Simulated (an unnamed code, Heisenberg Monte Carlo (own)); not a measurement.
# RbMnF3: checking a spin model with pencil and paper

Task: from a short table of exchange couplings for RbMnF3, derive the molecular field and what follows from it.

Calculated with the unnamed code; PBEsol with U = 4 eV on Mn d; plane-wave spin-polarised DFT, collinear, PAW, exchange couplings from one run's states; PAW set soft_1.

**What experiment says.**

For RbMnF3, cubic perovskite (literature value for the cubic antiferromagnet), “Incipient geometric lattice instability of cubic fluoroperovskites” (2021, arxiv:2110.13026) quotes earlier work: ordering temperature (Neel temperature) 83.5 K.

In doubt: couplings from runs with rigid moments are approximate, which bears on exchange couplings and what follows from them.

## 1. The starting structure

Symmetry: Pm-3m, No. 221, cubic system. The conventional cell has a = 4.232 Å, b = 4.232 Å, c = 4.232 Å, α = 90.00°, β = 90.00°, γ = 90.00°. Nearest to Rb lie 12 F at 2.99 Å. Nearest to Mn lie 6 F at 2.12 Å. Nearest to F lie 2 Mn at 2.12 Å and 4 Rb at 2.99 Å. Farther neighbours and most contacts between anions are not listed.

## 2. What the run gave

Contents of input.yaml:

```yaml
crystal:
  lattice:
    - [8.46494428, 0.0, 0.0]
    - [4.23247214, 4.23247214, 0.0]
    - [4.23247214, 0.0, 4.23247214]
  atoms:
    - { symbol: Rb, position: [0.0, 0.0, 0.0] }
    - { symbol: Rb, position: [0.5, 0.0, 0.0] }
    - { symbol: Mn, position: [0.75, 0.5, 0.5], spin: 4.2 }
    - { symbol: Mn, position: [0.25, 0.5, 0.5], spin: -4.2 }
    - { symbol: F, position: [0.0, 0.0, 0.5] }
    - { symbol: F, position: [0.5, 0.0, 0.5] }
    - { symbol: F, position: [0.0, 0.5, 0.0] }
    - { symbol: F, position: [0.5, 0.5, 0.0] }
    - { symbol: F, position: [0.5, 0.5, 0.5] }
    - { symbol: F, position: [0.0, 0.5, 0.5] }
magnetization:
  spin_polarized: true
kpoints:
  mp_grid: { grid: [3, 6, 6] }
  band_path:
    path:
      - [0.0, 0.0, 0.0]
      - [0.0, 0.5, 0.0]
      - [0.25, 0.625, 0.25]
      - [0.75, 0.75, 0.375]
      - [0.0, 0.0, 0.0]
      - [0.5, 0.5, 0.5]
      - [0.5, 0.75, 0.25]
    npoints: 11
hamiltonian:
  xc: pbesol
  hubbard:
    sites: [{ species: Mn, l: d, u_eff: 4.0, starting_ns: occupation_matrices }]
    projectors: ortho-atomic
  pseudopotentials: { kind: paw, paw: { folder: soft_1 }, xc_functional: pbe }
scf:
  occupations: { method: fermi_dirac, width: 0.05 }
  lower_state_search: "off"
output:
  write_bands: true
  eigenstates:
    nscf_kmesh: { grid: [3, 6, 6] }
    top_band: c90
    exchange_couplings: { magnetic: [{ species: Mn }] }
checkpoint:
  read: ground.run
```

On the command line:

```
> dft run input.yaml --threads 4 --pin off --max-ram 8192MiB --backend cpu --events-out ev --progress --plain --runs-dir out
```

Numbers of over 12 decimals in the logs are rounded to 6 here.

What it wrote:

```text
[...]
k-point 1 ↑: bands = [... 41 lower, 3.7456, 3.7456, 5.0460, 5.0558, 9.8438, 11.2738, 11.2738, 11.2862, ... 11 higher]
  k-point 2 ↑: bands = [... 41 lower, 3.8859, 3.8859, 4.8768, 5.0474, 10.8170, 11.3045, 11.3117, 11.3117, ... 11 higher]
  k-point 9 ↓: bands = [... 41 lower, 3.8134, 3.8454, 5.0238, 5.1092, 11.2480, 11.3003, 11.3022, 11.3666, ... 11 higher]
Occupation matrices written to <dir>
[key lines of the parts left out:]
SCF converged after 13 iterations
Magnetization: 0.0000 μB (45.0000 up, 45.0000 down)
Free energy (F): -18981.480948 eV
Fermi energy:    7.358327 eV
```

Elapsed: 46 s, on 4 threads of Intel Xeon Platinum 8488C (Sapphire Rapids), shared host; peak memory 1.6 GiB.

This run about the antiferromagnetic state, at constrained moments, gave the couplings below. The convention is E = −Σ J_ij e_i·e_j over ordered pairs of unit vectors, so every pair counts twice and J > 0 favours parallel moments. The Mn atoms that carry the moments see the same couplings, so one of them stands for all; s is +1 for neighbours whose moment is parallel in this state and −1 for opposed ones.

```
distance (Å)  neighbours z   s  J (meV)
        4.23             6  -1    -2.07
        5.99            12  +1  -0.0286
```

Shells beyond 5.99 Å are left out: from this cut on the running sum stays, over the next shells, within 2.5 % of the sum out to 10.4 Å, so closeness to the program's value is partly built in; the exercise shows the formula.

## 3. Mean-field temperature

Replace the neighbours of one spin by their thermal mean, ⟨e_j⟩ = s_j m ẑ. Since each pair enters the energy twice, the spin feels E = −h e_z with h = 2 J₀ m and J₀ = Σ z s J. A classical unit vector in this field has m = L(h/k_BT), and the Langevin function starts as L(x) ≈ x/3. A solution with m ≠ 0 first appears where 2 J₀/(3 k_BT) = 1.

| distance (Å) | z × s × J | term (meV) | running J₀ (meV) | 2 J₀/3k_B (K) |
| --- | --- | --- | --- | --- |
| 4.23 | 6 × (-1) × (-2.07) | 12.4 | 12.4 | 96.1 |
| 5.99 | 12 × (+1) × (-0.0286) | -0.343 | 12.1 | 93.4 |

With k_B = 0.08617 meV/K: T = 2 × 12.08 / (3 × 0.08617) = 93.4 K. The program, summing all shells, gives 93.6 K.

## 4. Energies of other orders

The energy of a collinear order is −Σ z s J a spin, with the signs s of that order. Summed by program over every pair out to 10.4 Å, against the free energies of self-consistent runs at a smearing of 0.05 eV (meV a magnetic atom, above «antiferro q=(1/2,1/2,1/2) +−»; q in fractions of the reciprocal vectors of the smallest cell):

| typed order | from the couplings | self-consistent | largest moment (μB) |
| --- | --- | --- | --- |
| antiferro q=(0,1/2,1/2) +− | 7.83 | 7.40 | 4.22 |
| antiferro q=(0,0,1/2) +− | 16.1 | 15.7 | 4.22 |
| ferro + | 24.8 | 24.7 | 4.23 |

## 5. Results

```json
{
  "J₀ from the table": "12.1 meV",
  "mean-field temperature by hand": "93.4 K",
  "mean-field temperature of the program": "93.6 K"
}
```

In words: The table gives J₀ = 12.1 meV and a mean-field temperature of 93.4 K, 0.16 % from the program's value. Summed by distance, the neighbours at 4.23 Å support the order most, with 12.4 meV. The couplings miss the energies of the other orders by up to 6 %; leaving out the last 1 Å of pairs moves the sums by under 0.01 meV. Fluctuations lower the estimate: 61.0 K by Tyablikov, 63.2 K by Monte Carlo (own code), smoothed heat-capacity peak and 69.6 K by its susceptibility peak, against 93.6 K in mean field.

To bear in mind: The temperatures are classical; the common factor (S+1)/S = 1.4 would raise each of them, so which level comes nearest to experiment can rest on a cancellation. On simple test lattices, Monte Carlo cells of this size put the heat-capacity peak about 5 % under the transition. In sibling runs with other settings (the kind of rotation, the Hubbard U and strain; 1 of 12 at rigid moments) the mean-field temperature, where this order stays the lowest by its couplings, runs from 41.8 to 269 K. This exercise is set only for crystals whose listed pairs give the program's mean-field value within 4 %, so that agreement is no test of the method. Temperatures are for classical spins of fixed length. The cell is a computed entry of a database, at its computed volume; whether it is the phase that this substance takes at low temperature was not checked, so the results belong to this structure alone. The program's own search for lower states was off in the run that this rests on.

Comparison with the measured values:

```
                quantity  measured  mean field, by hand     Tyablikov  Monte Carlo (own code), smoothed heat-capacity peak  its susceptibility peak
ordering temperature (K)      83.5         93 (+11.9 %)  61 (-26.9 %)                                         63 (-24.3 %)             70 (-16.6 %)
```

Measured values from arxiv:2110.13026 (2021).

**Verdict.** For the ordering temperature, of the levels listed nearest comes mean field, by hand (+11.9 %) and farthest Tyablikov (-26.9 %). No cell relaxation is part of this session.

[Logs and program files are shortened in this print: banners, set-up blocks, solver, clock and traceback lines can be left out without a mark of their own.]

[Logs are printed without paths, hosts, clocks, repeated set-up lines and the standing remarks that a program may print on its own settings, such as how far it seeks lower states.]

[Hosts, paths, dates, database ids (printed as entryN), source tags and the programs' standing remarks are cut or masked in the printed files.]

[Where a cell is said to come from a database of computed structures, the database is the Materials Project.]
